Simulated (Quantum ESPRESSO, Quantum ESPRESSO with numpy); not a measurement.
# CaC2: polar coupling, polarons and model mobilities, part 2 of 2

Estimate the carrier mobilities of CaC2 from masses, dielectric constants, phonons and deformation potentials. The cell was relaxed beforehand at this level; its volume lies 4.2 % under that of the starting entry.

Quantum ESPRESSO 7.5; DFT PBEsol, scalar-relativistic, plane waves, PseudoDojo stringent norm-conserving pseudopotentials.

So far. Step 5 (Zone-centre phonons and dielectric response): The three lowest modes stand at up to 17 cm⁻¹ in size, where pure translations would give zero. Step 6 (Modes, infrared intensities and the static constant): The highest mode in this list at Γ, 1882.4 cm⁻¹, is mostly motion of C (100 % of the kinetic energy). The infrared spectrum is led by the line at 278 cm⁻¹ (B_1u I), followed by 260 (B_3u I) and 264 (B_2u I).

### Step 9. Models fed with these numbers

The masses and dielectric data now enter closed formulas: Feynman's polaron for polar coupling, and, with the potentials and the stiffness, relaxation times for acoustic, polar and impurity scattering.

This step: DFT PBEsol, scalar-relativistic, plane waves, PseudoDojo stringent norm-conserving pseudopotentials (Quantum ESPRESSO with numpy post-processing).

Numbers from this step:

```yaml
electron_hydrogenic_level: 92.2 meV, effective-mass donor or acceptor, conductivity mass and static constant
electron_bohr_radius: 8.38 Å
froehlich_estimate_of_the_gap_shift: -232.9 meV, zero-point, weak-coupling estimate
```

Parabolic valleys; elastic rates added, polar scattering with in-scattering (Rode's ladder). Electrons at 300 K, model:

```csv
n = N_ionised (cm^-3),mobility (cm²/Vs),|S| (uV/K),conductivity (S/cm),power factor (uW/cm K²)
1.00e15,53.9,984,0.00864,0.00838
1.00e16,53.5,787,0.0856,0.053
1.00e17,50.8,591,0.813,0.284
1.00e18,42.1,401,6.75,1.09
1.00e19,30.6,220,49.1,2.37
1.00e20,24.7,84,396,2.82
```

Parabolic valleys; elastic rates added, polar scattering with in-scattering (Rode's ladder). Holes at 300 K, model:

```csv
n = N_ionised (cm^-3),mobility (cm²/Vs),|S| (uV/K),conductivity (S/cm),power factor (uW/cm K²)
1.00e15,22.2,1135,0.00356,0.00459
1.00e16,22.1,937,0.0354,0.0311
1.00e17,21.4,741,0.343,0.188
1.00e18,18.7,549,2.99,0.901
1.00e19,14.1,361,22.6,2.94
1.00e20,11.5,176,184,5.73
```

Isotropic Froehlich model, one effective LO mode; binding, v, w, mass and radius near 0 K, while the mobility takes v and w at 300 K. Polarons, by row:

```csv
carrier,Froehlich alpha,alpha hw (meV),Feynman binding energy (meV),v,w,model mass v²/w² (band masses),radius (Å),Hellwarth mobility at 300 K (cm²/Vs)
electron,1.85,95.9,98.8,3.18,2.69,1.39,19.3,25.3
hole,2.64,137,142,3.31,2.57,1.66,11.1,8.18
```

300 K, model. Mobility against carriers; values in cm²/Vs:

```csv
carriers (cm^-3),"electron, mobility","hole, mobility"
1.0e15,53.9,22.2
1.0e16,53.5,22.1
1.0e17,50.8,21.4
1.0e18,42.1,18.7
1.0e19,30.6,14.1
1.0e20,24.7,11.5
```

Models at n = N_ionised = 1e16 cm^-3; no intervalley or optical deformation scattering. Table of electron mobility by temperature; values in cm²/Vs:

```csv
temperature (K),Hellwarth polaron,acoustic,polar optical,impurity,total
100,625,2440,4900,6840,1040
150,118,1330,621,11000,364
200,53.6,861,204,15600,154
300,25.3,469,62.2,25700,53.5
400,17.6,305,33.8,36900,30
500,14.2,218,23.7,49000,21.2
700,11,132,16.2,75600,14.2
```

Models at n = N_ionised = 1e16 cm^-3; no intervalley or optical deformation scattering. The hole mobility by temperature; values in cm²/Vs:

```csv
temperature (K),Hellwarth polaron,acoustic,polar optical,impurity,total
100,202,1460,1930,4860,578
150,38,793,244,7940,168
200,17.2,515,80.4,11300,66.3
300,8.18,280,24.4,18900,22.1
400,5.77,182,13.3,27200,12.3
500,4.71,130,9.33,36300,8.65
700,3.74,78.6,6.38,56200,5.84
```

Formulas: α = (e²/4πε₀ħ)(1/ε∞ − 1/ε₀)√(m/2ħω) with the density-of-states mass of one valley; Feynman's variational v and w at temperature (Ōsaka), with Hellwarth's mobility on the conductivity mass; acoustic rate ∝ D² kT g(E)/C; Brooks–Herring impurities; elastic rates added at each energy, and the polar term solved with its in-scattering on Rode's ladder of energies E ± ħω; hydrogenic level 13.6 eV · m/ε₀² on the conductivity mass. The relaxation-time rows were computed again from the same inputs, since a first pass had left out the in-scattering and read low.

The models took:

| Quantity | Value |
| --- | --- |
| masses from | DFT PBEsol, scalar-relativistic, plane waves, PseudoDojo stringent norm-conserving pseudopotentials  |
| coupling from | DFT PBEsol, scalar-relativistic, plane waves, PseudoDojo stringent norm-conserving pseudopotentials  |
| ε∞ | 4.045  |
| ε static | 9.324  |
| LO energy | 51.77 meV, effective (Hellwarth-Biaggio B) |
| longitudinal modulus | 129.5 GPa |
| potential reference | deepest semicore band  |
| electron DOS mass | 0.666 m_e, one valley and band |
| electron conductivity mass | 0.589 m_e |
| electron valleys or bands | 1  |
| electron deformation potential | 7.26 eV (0.5 at least) |
| hole DOS mass | 1.35 m_e, one valley and band |
| hole conductivity mass | 1.05 m_e |
| hole valleys or bands | 2  |
| hole deformation potential | 4.14 eV (0.5 at least) |

### Step 10. Summary of results

```yaml
electron_polaron: α = 1.85, binding 98.8 meV, Hellwarth mobility (polar modes) 25.3 cm²/Vs at 300 K
hole_polaron: α = 2.64, binding 142 meV, Hellwarth mobility (polar modes) 8.18 cm²/Vs at 300 K
electron_mobility_model_300_k_1e17_cm_minus3: 50.8 cm²/Vs
hole_mobility_model_300_k_1e17_cm_minus3: 21.4 cm²/Vs
electron_hydrogenic_level: 92.2 meV, effective-mass donor or acceptor, conductivity mass and static constant
electron_bohr_radius: 8.38 Å
froehlich_estimate_of_the_gap_shift: -232.9 meV, zero-point, weak-coupling estimate
```

**Reading.** The relaxation-time mobilities include in-scattering, computed again from the inputs after a first pass without it. Both carriers couple with intermediate strength, and form large polarons of raised mass. The continuum model cannot tell whether a carrier traps itself on a few atoms, as holes do in many halides and oxides. Two models stand side by side: the polaron model dresses the carrier and counts polar modes alone, while the relaxation-time model keeps the bare mass and adds acoustic and impurity scattering, so their mobilities need not agree. Hellwarth's formula also reads low where kT is well under the phonon energy, by about 3kT/2ħω. For electrons at 300 K and 1e16 cm⁻³ the polar optical scattering limits the model's mobility. For holes at 300 K and 1e16 cm⁻³ the polar optical scattering limits the model's mobility. The masses differ strongly by direction, which one averaged mobility hides. These are closed-form models on parabolic, isotropic bands, good for trends. They leave out intervalley, optical deformation and piezoelectric scattering, so where polar coupling is weak the mobilities can be several times too high, for holes up to ten times. Semilocal functionals usually give gaps that are too small, and light masses that are too light along with them. Principal masses come from a fit over all directions and scatter against single directions by up to about 15 % where the bands are not parabolic. Below cubic symmetry pressure strains the axes unequally, so the pressure coefficient is built from the potentials along the axes and differs from −a/B.

Wall times in the study that this comes from, which may hold more runs than are used here (PBEsol, CaC2, 3 atoms, cutoff 82 Ry), on shared hosts:

| program | run | k-mesh | hardware | runs | wall time |
| --- | --- | --- | --- | --- | --- |
| Quantum ESPRESSO's pw.x | SCF | 8×8×8 | 4 MPI ranks of Arm Neoverse V1 | 1 | 32 s |
| Quantum ESPRESSO's pw.x | bands at fixed density | – | 4 MPI ranks of Arm Neoverse V1 | 1 | 52 s |
| Quantum ESPRESSO's ph.x | phonons by linear response | 8×8×8 | 4 MPI ranks of Arm Neoverse V1 | 1 | 11 min |
| Quantum ESPRESSO's dynmat.x | zone-centre modes, IR and Raman | 8×8×8 | 1 thread of Arm Neoverse V1 | 3 | 0.45 to 0.46 s each |

Each time is that of one step. Some steps read the files of earlier runs, which need not all be listed here.

[Launcher and loader lines and one remark on files are left out of these logs.]

[Logs are printed without paths, hosts, clocks, repeated set-up lines and the standing remarks that a program may print on its own settings, such as how far it seeks lower states.]

[Hosts, paths, dates, database ids (printed as entryN), source tags and the programs' standing remarks are cut or masked in the printed files.]
